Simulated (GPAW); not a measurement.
# CdS (Hawleyite): what the settings do to the optical spectrum, part 2 of 2

How far do the settings move the optical read-outs of CdS (Hawleyite)?

GPAW 26.7.0; DFT, PBE, plane-wave PAW (GPAW data sets), scalar-relativistic, RPA, optical limit.

So far. Step 5 (Scissors of 1.2 eV): ε∞ goes from 5.93 to 4.88 and the main peak goes from 6.00 to 7.20 eV, at about the same cost.

## 6. Scissors of 1.6 eV (continued)

The Im ε has structure finer than the step of the table below, so its rows give means over 0.5 eV, whole bins alone (the curve runs from 0 to 14.0 eV). Peaks (eV: height): base run 1.84: 2.40, 3.85: 5.17, 4.24: 5.26, 6.02: 6.60, 7.67: 5.51; scissors of 1.6 eV 3.43: 2.39, 5.47: 5.16, 5.87: 5.29, 7.61: 6.63, 9.22: 5.55.

The runs together. Table of Im ε by photon energy; means over each step:

```
photon energy (eV)  base run  scissors of 1.6 eV
               0.5     0.116              0.0163
               1.0     0.809              0.0358
               1.5     0.897              0.0655
               2.0      1.82               0.134
               2.5      1.76               0.653
               3.0      2.61               0.866
               3.5      3.16                1.81
               4.0      4.62                1.70
               4.5      4.42                2.48
               5.0      4.30                2.96
               5.5      5.20                4.44
               6.0      6.34                4.71
               6.5      5.00                4.07
               7.0      4.36                5.00
               7.5      5.11                6.38
               8.0      4.77                5.36
               8.5      4.13                4.34
               9.0      2.78                4.99
               9.5      2.17                4.99
              10.0      1.68                4.40
              10.5      1.54                3.04
              11.0      1.45                2.34
              11.5      1.47                1.77
              12.0      1.29                1.60
              12.5      1.19                1.51
              13.0      1.04                1.46
              13.5     0.868                1.39
```

ε∞ goes from 5.93 to 4.64 and the main peak goes from 6.00 to 7.60 eV, at about the same cost.

## 7. Scissors of 2 eV

File df.py:

```python
from gpaw.response.df import DielectricFunction

df = DielectricFunction('full.gpw', frequencies={'type': 'nonlinear', 'domega0': 0.03, 'omega2': 8},
                        ecut=50,
                        eta=0.15,
                        nbands=34,
                        eshift=2.0,
                        txt='df.txt')
for direction in ['x']:
    df.get_dielectric_function(xc='RPA', direction=direction, filename=f'df_{direction}.csv')
```

On the command line:

```bash
> OMP_NUM_THREADS=1 python df.py
```

The program printed:

```text
Using integrator: PointIntegrator
NonLinearFrequencyDescriptor(from 0.000 to 48.339 eV, 461 points)
Nonperiodic BCs:  [False False False]
Using integrator: PointIntegrator
NonLinearFrequencyDescriptor(from 0.000 to 48.339 eV, 461 points)
Nonperiodic BCs:  [False False False]

Calculating chi0 body with:
    Ground state adapter containing:
    Number of spins: 1
    Number of kpoints: 1000
    Number of irreducible kpoints: 47
    Number of completely occupied states: 9
    Number of partially occupied states: 9

    Linear response parametrization:
    q_c: [0.0, 0.0, 0.0]
[...]
Calculating chi0 optical extensions with:
    Ground state adapter containing:
    Number of spins: 1
    Number of kpoints: 1000
    Number of irreducible kpoints: 47
    Number of completely occupied states: 9
    Number of partially occupied states: 9

    Linear response parametrization:
    Number of frequency points: 461
    Planewave cutoff: 50.0
    Number of bands: 34
    Number of planewaves: 51
    Broadening (eta): 0.15
Integrating chi0 head and wings.

Symmetries of q_c:
    Direct symmetries (Uq -> q): 24
    Indirect symmetries (TUq -> q): 24
In total 48 allowed symmetries.

47 groups of equivalent kpoints. 95.3% reduction.

Integral kind: spectral function wings
```

Elapsed: 7 s, on 1 thread of Intel Xeon 6975P-C (Granite Rapids), shared host; peak memory 0.28 GiB.

Read-outs, printed or worked out from the files:

```
electronic dielectric constant ε∞, mean over x, y and z (by symmetry where fewer were run) : 4.441
main peak of Im epsilon, first axis                                                        : 7.998 eV
```

The Im ε has structure finer than the step of the table below, so its rows give means over 0.25 eV, whole bins alone (the curve runs from 0 to 14.0 eV). Peaks (eV: height): base run 1.840: 2.40, 3.850: 5.17, 4.245: 5.26, 6.021: 6.60, 7.670: 5.51; scissors of 2 eV 3.850: 2.39, 5.867: 5.15, 6.282: 5.29, 8.026: 6.61, 9.617: 5.55.

The runs together. Im ε against photon energy; means over each step:

```csv
photon energy (eV),base run,scissors of 2 eV
0.25,0.0439,0.00616
0.50,0.107,0.0125
0.75,0.255,0.0193
1.00,0.863,0.0268
1.25,0.982,0.0355
1.50,0.715,0.0459
1.75,1.81,0.0592
2.00,1.73,0.0775
2.25,1.57,0.106
2.50,1.76,0.158
2.75,2.19,0.301
3.00,2.62,0.899
3.25,2.89,1.02
3.50,2.91,0.752
3.75,4.37,1.82
4.00,4.35,1.76
4.25,4.95,1.59
4.50,4.47,1.78
4.75,3.61,2.21
5.00,4.37,2.64
5.25,4.80,2.92
5.50,5.05,2.95
5.75,6.18,4.39
6.00,6.48,4.38
6.25,5.88,4.99
6.50,4.92,4.50
6.75,4.28,3.65
7.00,4.36,4.41
7.25,4.69,4.82
7.50,5.13,5.09
7.75,5.24,6.22
8.00,4.72,6.50
8.25,4.56,5.92
8.50,4.19,4.96
8.75,3.38,4.32
9.00,2.71,4.38
9.25,2.46,4.72
9.50,2.20,5.17
9.75,1.84,5.30
10.00,1.67,4.79
10.25,1.61,4.64
10.50,1.55,4.26
10.75,1.48,3.47
11.00,1.49,2.77
11.25,1.36,2.51
11.50,1.49,2.25
11.75,1.48,1.89
12.00,1.28,1.71
12.25,1.16,1.65
12.50,1.21,1.59
12.75,1.16,1.52
13.00,1.04,1.52
13.25,0.907,1.40
13.50,0.851,1.52
13.75,0.902,1.52
```

ε∞ goes from 5.93 to 4.44 and the main peak goes from 6.00 to 8.00 eV, at about the same cost.

## 8. The ladder

Times are for 1 thread of Intel Xeon 6975P-C (Granite Rapids), shared host. Results by setting:

```csv
no.,run,"electronic dielectric constant ε∞, mean over x, y and z (by symmetry where fewer were run)","main peak of Im epsilon, first axis (eV)",time,memory (GiB)
1,"dielectric function, RPA",5.934,5.999,6.5 s,0.28
2,scissors of 0.4 eV,5.497,6.400,6.5 s,0.28
3,scissors of 0.8 eV,5.157,6.799,5.9 s,0.28
4,scissors of 1.2 eV,4.878,7.201,7.3 s,0.28
5,scissors of 1.6 eV,4.643,7.601,7.8 s,0.28
6,scissors of 2 eV,4.441,7.998,7 s,0.28
```

## 9. What came out

* electronic dielectric constant ε∞, mean over x, y and z (by symmetry where fewer were run) (RPA): 5.93
* main peak of Im epsilon, first axis: 6.00 eV

What this shows: ε∞ moves most in “scissors of 2 eV” (-25 %), “scissors of 1.6 eV” (-22 %) and “scissors of 1.2 eV” (-18 %). Local fields change the static value along x from 6.55 to 5.93 (-9 %). Across the runs of step 8 the electronic dielectric constant ε∞, mean over x, y and z (by symmetry where fewer were run) runs from 4.44 (scissors of 2 eV) to 5.93 (dielectric function, RPA). Excitons and phonon-assisted transitions are missing; PBE gaps are as a rule too small, which pulls the onset down and ε∞ up. The sum runs over mesh points, so small or evenly spaced maxima can still be ripples of the mesh. In this version of GPAW the matrix elements of the optical limit are incomplete, which can lower ε − 1 by up to a tenth where first-row anions or d states rule, and shift it by more in d metals.

[Machine, clock and banner lines and Python warnings are left out of the logs.]

[Logs are printed without paths, hosts, clocks, repeated set-up lines and the standing remarks that a program may print on its own settings, such as how far it seeks lower states.]

[Hosts, paths, dates, database ids (printed as entryN), source tags and the programs' standing remarks are cut or masked in the printed files.]
